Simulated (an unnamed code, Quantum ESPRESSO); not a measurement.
Computed results, one entry a study.

**VRu (Pm-3m): electron–phonon coupling with Quantum ESPRESSO**

The structure is cubic, space group Pm-3m (No. 221). The conventional cell has a = 2.971 Å, b = 2.971 Å, c = 2.971 Å, α = 90.00°, β = 90.00°, γ = 90.00°. Nearest to V lie 8 Ru at 2.57 Å. Nearest to Ru lie 8 V at 2.57 Å. Farther neighbours are not listed.

```
method                                                                                            : DFT PBEsol, scalar-relativistic, plane waves, PAW (and 1 further level or step)
program                                                                                           : the unnamed code and Quantum ESPRESSO 7.5
settings of one run                                                                               : cutoff 420 eV, 6×6×6 k-mesh, Gaussian occupations, smearing width 0.2 eV, 8×8×8 scattering mesh, electron occupations off, 2×2×2 q-mesh
notes                                                                                             : The resistivity is not converged: the component that moves most changes by 24 % between the two finest meshes at 300 K. At 800 K the mean free path from ρℓ/ρ falls to about 0.36 nm in the direction where it is shortest, a few atomic spacings, where real metals begin to saturate below the Boltzmann values. In the run quoted no mode is imaginary at the wavevectors of the 2×2×2 mesh; wavevectors off that mesh are interpolated. Only scattering by harmonic phonons counts; impurities, grain boundaries and thermal expansion are left out.
run                                                                                               : PBEsol, q 2×2×2, k 6×6×6, scattering 8×8×8 (Gaussian smearing of 0.2 eV)
coupling constant λ                                                                               : 1.91
log mean phonon energy ħω_log                                                                     : 14.1 meV
states at the Fermi level                                                                         : 1.49 states/eV/spin/cell
resistivity at 300 K                                                                              : 49.1 μΩ cm
Drude plasma energy                                                                               : 6.35 eV
resistivity times mean free path                                                                  : 4.86 × 10⁻¹⁶ Ω m²
change between its two finest scattering meshes                                                   : λ 11 %, resistivity at 300 K 24 %
time of that run                                                                                  : 19 s
coupling λ by Gaussian sums at 0.2 eV, Quantum ESPRESSO, GBRV, cutoff 612 eV, q 2×2×2, k 8×8×8    : 2.19
coupling λ by Gaussian sums at 0.2 eV, Quantum ESPRESSO, GBRV, cutoff 612 eV, q 2×2×2, k 10×10×10 : 2.43
```

On the last rung that gave a resistivity at the base settings (q 2×2×2, k 6×6×6, scattering 8×8×8), VRu (Pm-3m) has λ = 1.9 and a phonon-limited resistivity of 49.1 μΩ cm at 300 K. Under gradient-corrected functionals ph.x can misplace modes where the density is low; no frozen-phonon run checks these frequencies.

Measured cost of this study's runs, whether or not they are used above (VRu, 2 atoms), on shared hosts:

| program | run | level | k-mesh | cutoff | q-mesh | dense mesh | hardware | wall time |
| --- | --- | --- | --- | --- | --- | --- | --- | --- |
| unnamed code | SCF | PBEsol, spin-polarised | 6×6×6 | 420 eV | – | – | 4 threads of Intel Xeon Platinum 8488C (Sapphire Rapids) | 0.89 s |
| unnamed code | cell relaxation | PBEsol, spin-polarised | 10×10×10 | 420 eV | – | – | 4 threads of Intel Xeon Platinum 8488C (Sapphire Rapids) | 5.6 s |
| unnamed code | DFPT phonons and electron-phonon coupling | PBEsol | 6×6×6 | 420 eV | 2×2×2 | 8×8×8 | 4 threads of Intel Xeon Platinum 8488C (Sapphire Rapids) | 19 s |

Each time is that of one step. Some steps read the files of earlier runs, which need not all be listed here.

[Logs are printed without paths, hosts, clocks, repeated set-up lines and the standing remarks that a program may print on its own settings, such as how far it seeks lower states.]

[Hosts, paths, dates, database ids (printed as entryN), source tags and the programs' standing remarks are cut or masked in the printed files.]
